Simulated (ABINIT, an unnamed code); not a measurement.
# How the form of the self-energy moves the gap of AlAs (F-43m), part 2 of 2

Aim: compare treatments of exchange, screening and correlation for the gap of AlAs (F-43m).

ABINIT 10.8.3.22 (patched build); LDA and many-body steps on it, plane waves. Known limits of the many-body steps: not at the basis limit; exchange with frozen shells missing; no spin-orbit coupling; coarse k mesh.

So far. Step 5 (G0W0, Hybertsen-Louie plasmon pole): Against G0W0 in ABINIT (4×4×4 mesh, 39 bands, screening to 114.3 eV, Godby-Needs plasmon pole), the gap moves by −0.066 eV. Step 6 (G0W0, von der Linden-Horsch plasmon pole): Against G0W0 in ABINIT (4×4×4 mesh, 39 bands, screening to 114.3 eV, Godby-Needs plasmon pole), the gap moves by −0.053 eV.

## Step 7: One-shot COHSEX

This step: one-shot COHSEX on LDA, plane waves, norm-conserving pseudopotentials.

Input file run.abi:

```
acell 3*1.0 Angstrom
rprim 
  0.000000000000 2.830400000000 2.830400000000
  2.830400000000 0.000000000000 2.830400000000
  2.830400000000 2.830400000000 -0.000000000000
ntypat 2
znucl 13 33
natom 2
typat 1 2
xred 
  0.000000000000 0.000000000000 0.000000000000
  0.250000000000 0.250000000000 0.250000000000
pp_dirpath "pseudos"
pseudos "Al.upf, As.upf"
ecut 34
ngkpt 4 4 4
nshiftk 1
shiftk 0 0 0
kptopt 1
chksymbreak 0
istwfk *1
occopt 1
irdwfk 1
optdriver 4
nband 39
gwcalctyp 7
ecutsigx 34
symsigma 1
nkptgw 2
kptgw 
  0.0000000000 0.0000000000 0.0000000000
  0.5000000000 0.5000000000 0.0000000000
bdgw 
  7 13
  8 11
ecuteps 4.2
irdscr 1
indata_prefix "in"
outdata_prefix "out"
tmpdata_prefix "tmp"
```

Started as:

```console
$ abinit run.abi > log
```

Numbers of over 12 decimals in the logs are rounded to 6 here.

The log of the run:

```text
.Version 10.8.3.22 of ABINIT. v10.8.2 released Aug 2026.

 Symmetries : space group F-4 3 m (#216); Bravais cF (face-center cubic)
[... echo of the input left out ...]
== DATASET  1 ==================================================================
-   mpi_nproc: 1, omp_nthreads: -1 (-1 if OMP is not activated)

--- !DatasetInfo
iteration_state: {dtset: 1, }
dimensions: {natom: 2, nkpt: 8, mband: 39, nsppol: 1, nspinor: 1, nspden: 1, mpw: 2914, }
cutoff_energies: {ecut:  34.0, pawecutdg:  -1.0, }
[...]
Band     E0 <VxcDFT>   SigX SigC(E0)      Z dSigC/dE  Sig(E)    E-E0       E
[...]
10   5.060  -8.534  -4.576  -4.950   1.000   0.000  -9.526  -0.992   4.067
       11   5.922  -9.156  -5.076  -5.043   1.000   0.000 -10.118  -0.962   4.960

== END DATASET(S) ==============================================================
================================================================================

 -outvars: echo values of variables after computation  --------
           etotal      0.0000000000E+00
            nband          39
             nkpt           8
          spgroup         216
 [... the other variables as echoed above ...]

 Calculation completed.
```

This step gave:

| Quantity | Value |
| --- | --- |
| quasiparticle gap on the points computed | 2.785 eV |
| starting gap on the mesh | 1.351 eV |
| k of the valence top | 0, 0, 0 |
| k of the conduction bottom | 0.5, 0.5, 0 |
| least direct quasiparticle gap on the computed points | 3.262 eV |

Against G0W0 in ABINIT (4×4×4 mesh, 39 bands, screening to 114.3 eV, Godby-Needs plasmon pole), the gap moves by +0.580 eV.

## Step 8: One-shot Hartree-Fock

This step: one-shot Hartree-Fock on LDA, plane waves, norm-conserving pseudopotentials.

Changes to run.abi since step 7:

```diff
@@ -24,4 +24,4 @@
 optdriver 4
-nband 39
-gwcalctyp 7
+nband 13
+gwcalctyp 5
 ecutsigx 34
@@ -35,4 +35,4 @@
   8 11
-ecuteps 4.2
-irdscr 1
+ixc_sigma 40
+fftgw 31
 indata_prefix "in"
```

Started as:

```console
$ abinit run.abi > log
```

The log of the run:

```text
.Version 10.8.3.22 of ABINIT. v10.8.2 released Aug 2026.

 Symmetries : space group F-4 3 m (#216); Bravais cF (face-center cubic)
[... echo of the input left out ...]
== DATASET  1 ==================================================================
-   mpi_nproc: 1, omp_nthreads: -1 (-1 if OMP is not activated)

--- !DatasetInfo
iteration_state: {dtset: 1, }
dimensions: {natom: 2, nkpt: 8, mband: 13, nsppol: 1, nspinor: 1, nspden: 1, mpw: 2914, }
cutoff_energies: {ecut:  34.0, pawecutdg:  -1.0, }
[...]
Band     E0 <VxcDFT>   SigX SigC(E0)      Z dSigC/dE  Sig(E)    E-E0       E
[...]
10   5.060  -8.534  -4.576   0.000   1.000   0.000  -4.576   3.958   9.017
       11   5.922  -9.156  -5.076   0.000   1.000   0.000  -5.076   4.080  10.002

== END DATASET(S) ==============================================================
================================================================================

 -outvars: echo values of variables after computation  --------
           etotal      0.0000000000E+00
            nband          13
             nkpt           8
          spgroup         216
 [... the other variables as echoed above ...]

 Calculation completed.
```

This step gave:

* quasiparticle gap on the points computed: 7.855 eV
* starting gap on the mesh: 1.351 eV
* k of the valence top: 0, 0, 0
* k of the conduction bottom: 0.5, 0.5, 0
* least direct quasiparticle gap on the computed points: 8.568 eV

Against G0W0 in ABINIT (4×4×4 mesh, 39 bands, screening to 114.3 eV, Godby-Needs plasmon pole), the gap moves by +5.650 eV.

## Step 9: Screening, 4×4×4 mesh, 39 bands, screening to 114.3 eV

This step: RPA screening on LDA, plane waves, norm-conserving pseudopotentials.

Changes to run.abi since step 8:

```diff
@@ -23,16 +23,14 @@
 irdwfk 1
-optdriver 4
-nband 13
-gwcalctyp 5
-ecutsigx 34
-symsigma 1
-nkptgw 2
-kptgw 
-  0.0000000000 0.0000000000 0.0000000000
-  0.5000000000 0.5000000000 0.0000000000
-bdgw 
-  7 13
-  8 11
-ixc_sigma 40
-fftgw 31
+optdriver 3
+nband 39
+ecuteps 4.2
+inclvkb 2
+awtr 1
+symchi 1
+gwcalctyp 2
+nfreqre 16
+freqremax 40 eV
+nfreqim 8
+spmeth 1
+nomegasf 120
 indata_prefix "in"
```

Started as:

```console
$ abinit run.abi > log
```

The log of the run:

```text
.Version 10.8.3.22 of ABINIT. v10.8.2 released Aug 2026.

 Symmetries : space group F-4 3 m (#216); Bravais cF (face-center cubic)
[... echo of the input left out ...]
== DATASET  1 ==================================================================
-   mpi_nproc: 1, omp_nthreads: -1 (-1 if OMP is not activated)

--- !DatasetInfo
iteration_state: {dtset: 1, }
dimensions: {natom: 2, nkpt: 8, mband: 39, nsppol: 1, nspinor: 1, nspden: 1, mpw: 2914, }
cutoff_energies: {ecut:  34.0, pawecutdg:  -1.0, }
electrons: {nelect:   1.80000000E+01, charge:   0.00000000E+00, occopt:   1.00000000E+00, tsmear:   1.00000000E-02, }

 SCREENING: Calculation of the susceptibility and dielectric matrices

 Based on a program developped by R.W. Godby, V. Olevano, G. Onida, and L. Reining.
 Incorporated in ABINIT by V. Olevano, G.-M. Rignanese, and M. Torrent.
.Using double precision arithmetic ; gwpc =  8

[... cell and pseudopotentials left out ...]
--------------------------------------------------------------------------------

 ==== K-mesh for the wavefunctions ====
 Number of points in the irreducible wedge :     8
[... list of points left out ...]
 Together with 24 symmetry operations and time-reversal symmetry
 yields    64 points in the full Brillouin Zone.

 ==== Q-mesh for the screening function ====
 Number of points in the irreducible wedge :     8
[... list of points left out ...]
 Together with 24 symmetry operations and time-reversal symmetry
 yields    64 points in the full Brillouin Zone.

 setmesh: FFT mesh size selected  =    27x   27x   27
          total number of points  =        19683

 vcoul_init : cutoff-mode = AUXILIARY_FUNCTION
 q-points for optical limit:   1
     1)      0.000010    0.000020    0.000030

- screening: taking advantage of time-reversal symmetry
- Maximum band index for partially occupied states nbvw = 9
- Remaining bands to be divided among processors   nbcw = 30
- Number of bands treated by each node ~30

 Number of electrons calculated from density =   18.0000; Expected =   18.0000
 average of density, n =  0.058817
 r_s =    1.5952
 omega_plasma =   23.3941 [eV]

 calculating chi0 at frequencies [eV] :
  1    0.000000E+00    0.000000E+00
  2    2.666667E+00    0.000000E+00
  3    5.333333E+00    0.000000E+00
[...]
23    0.000000E+00    5.958077E+01
 24    0.000000E+00    8.389037E+01

--------------------------------------------------------------------------------
  q-point number  1        q = ( 0.000000, 0.000000, 0.000000) [r.l.u.]
--------------------------------------------------------------------------------
[... chi0 elements left out ...]
  [... further frequencies ...]

 No. of calculated frequencies >  15, stop printing
 For q-point:  0.000010 0.000020 0.000030
  dielectric constant =  15.8059
  dielectric constant without local fields =  17.7466

  Average fulfillment of the sum rule on Im[epsilon] for q-point    1 :     37.81  [%]
[... wings left out ...]
  q-point number  2        q = ( 0.250000, 0.000000, 0.000000) [r.l.u.]
--------------------------------------------------------------------------------
[... chi0 elements left out ...]
  [... further frequencies ...]

 No. of calculated frequencies >  15, stop printing
  Average fulfillment of the sum rule on Im[epsilon] for q-point    2 :     48.57  [%]

 [... 6 further q-points ...]
```

Numbers from this step:

```
ε∞ with local fields, on this mesh, along the program's q direction : 15.81
the same without local fields                                       : 17.75
plasma frequency                                                    : 23.39 eV
plane waves in the screening matrix                                 : 137
```

## Step 10: G0W0, contour deformation

This step: G0W0 on LDA, plane waves, norm-conserving pseudopotentials.

Changes to run.abi since step 9:

```diff
@@ -23,14 +23,16 @@
 irdwfk 1
-optdriver 3
+optdriver 4
 nband 39
+gwcalctyp 2
+ecutsigx 34
+symsigma 1
+nkptgw 2
+kptgw 
+  0.0000000000 0.0000000000 0.0000000000
+  0.5000000000 0.5000000000 0.0000000000
+bdgw 
+  7 13
+  8 11
 ecuteps 4.2
-inclvkb 2
-awtr 1
-symchi 1
-gwcalctyp 2
-nfreqre 16
-freqremax 40 eV
-nfreqim 8
-spmeth 1
-nomegasf 120
+irdscr 1
 indata_prefix "in"
```

Started as:

```console
$ abinit run.abi > log
```

The log of the run:

```text
.Version 10.8.3.22 of ABINIT. v10.8.2 released Aug 2026.

 Symmetries : space group F-4 3 m (#216); Bravais cF (face-center cubic)
[... echo of the input left out ...]
== DATASET  1 ==================================================================
-   mpi_nproc: 1, omp_nthreads: -1 (-1 if OMP is not activated)

--- !DatasetInfo
iteration_state: {dtset: 1, }
dimensions: {natom: 2, nkpt: 8, mband: 39, nsppol: 1, nspinor: 1, nspden: 1, mpw: 2914, }
cutoff_energies: {ecut:  34.0, pawecutdg:  -1.0, }
[...]
Band     E0 <VxcDFT>   SigX SigC(E0)      Z dSigC/dE  Sig(E)    E-E0       E
[...]
11   5.922  -9.156  -5.076  -3.406   0.786  -0.272  -8.626   0.530   6.452
       11   0.000   0.000   0.000  -0.000   0.000   0.000  -0.000  -0.000  -0.000

== END DATASET(S) ==============================================================
================================================================================

 -outvars: echo values of variables after computation  --------
           etotal      0.0000000000E+00
            nband          39
             nkpt           8
          spgroup         216
 [... the other variables as echoed above ...]

 Calculation completed.
```

Numbers from this step:

```
G0W0 gap on the points computed              : 2.225 eV
starting gap on the mesh                     : 1.351 eV
k of the valence top                         : 0, 0, 0
k of the conduction bottom                   : 0.5, 0.5, 0
least direct G0W0 gap on the computed points : 2.872 eV
```

Against G0W0 in ABINIT (4×4×4 mesh, 39 bands, screening to 114.3 eV, Godby-Needs plasmon pole), the gap moves by +0.020 eV.

## Step 11: The runs together

```csv
run,mesh,bands,screening cutoff (eV),DFT gap (eV),gap on the mesh (eV),direct (eV),ε∞ used
"G0W0, Godby-Needs plasmon pole",4×4×4,39,114.3,1.351,2.205,2.883,15.63
"G0W0, Hybertsen-Louie plasmon pole",4×4×4,39,114.3,1.351,2.139,2.781,15.63
"G0W0, von der Linden-Horsch plasmon pole",4×4×4,39,114.3,1.351,2.152,2.923,15.63
one-shot COHSEX,4×4×4,39,114.3,1.351,2.785,3.262,15.63
one-shot Hartree-Fock,4×4×4,-,-,1.351,7.855,8.568,-
"G0W0, contour deformation",4×4×4,39,114.3,1.351,2.225,2.872,15.81
```

## Step 12: What came out

| Item | Value |
| --- | --- |
| G0W0, Godby-Needs plasmon pole | 2.205 eV |
| G0W0, Hybertsen-Louie plasmon pole | 2.139 eV |
| G0W0, von der Linden-Horsch plasmon pole | 2.152 eV |
| one-shot COHSEX | 2.785 eV |
| one-shot Hartree-Fock | 7.855 eV |
| G0W0, contour deformation | 2.225 eV |
| known limits | not at the basis limit; exchange with frozen shells missing; no spin-orbit coupling; coarse k mesh |

**Reading.** G0W0, Hybertsen-Louie plasmon pole: −0.066 eV against G0W0, Godby-Needs plasmon pole. G0W0, von der Linden-Horsch plasmon pole: −0.053 eV against G0W0, Godby-Needs plasmon pole. One-shot COHSEX: +0.580 eV against G0W0, Godby-Needs plasmon pole. One-shot Hartree-Fock: +5.650 eV against G0W0, Godby-Needs plasmon pole. G0W0, contour deformation: +0.020 eV against G0W0, Godby-Needs plasmon pole. Bare exchange alone opens the gap to 7.85 eV; against G0W0, correlation takes back 5.65 eV. Static COHSEX lies above G0W0: it lacks the factor Z and overstates the Coulomb hole of the filled states. Against experiment, by G0W0, Godby-Needs plasmon pole: the direct gap of 2.88 eV lies −0.14 eV from the measured 3.018 eV (direct, 300 K, quoted 2023). An exciton line or allowed optical edge lies below the quasiparticle gap by the binding energy; a forbidden edge can push the onset above it. These are gaps on the mesh, at modest bands and cutoff. The calculation has static nuclei and no excitons; a measured gap holds zero-point and thermal motion, which mostly lowers it. Bands and cutoff are finite, so the gap is not at the basis limit. The miss can reach some tenths of an eV and take either sign; the mesh is an error of its own. In the G0W0 runs levels were corrected at 2 k points alone, so a gap called «on the mesh» is the least over those, and an edge elsewhere would be missed. The 4×4×4 mesh is coarse for this cell, which bears on the long-range parts of exchange and screening. The norm-conserving file of at least one element keeps a d shell over frozen s and p shells of the same row. Exchange with those shells is missing from the self-energy, an error of 0.3 to 0.9 eV in cases checked, whose sign depends on which edge lies on those atoms. The many-body steps are scalar-relativistic: spin-orbit coupling is not in them.

[Paths, hosts, dates, memory and timing lines, banners, echoed tables and standing remarks are left out of the program output.]

[Logs are printed without paths, hosts, clocks, repeated set-up lines and the standing remarks that a program may print on its own settings, such as how far it seeks lower states.]

[Runs of the session that timed out or met a known fault of the program may be left out.]

[Hosts, paths, dates, database ids (printed as entryN), source tags and the programs' standing remarks are cut or masked in the printed files.]

[G0W0 gaps are taken among the corrected bands and points alone; a level outside them can change the order at an edge.]

[Where the unnamed code stands beside ABINIT at settings called matched, ABINIT's density can come from a denser mesh and the files from another edition; pairs whose starting gaps differed by over 0.03 eV were left out, so agreement reads better than it is.]
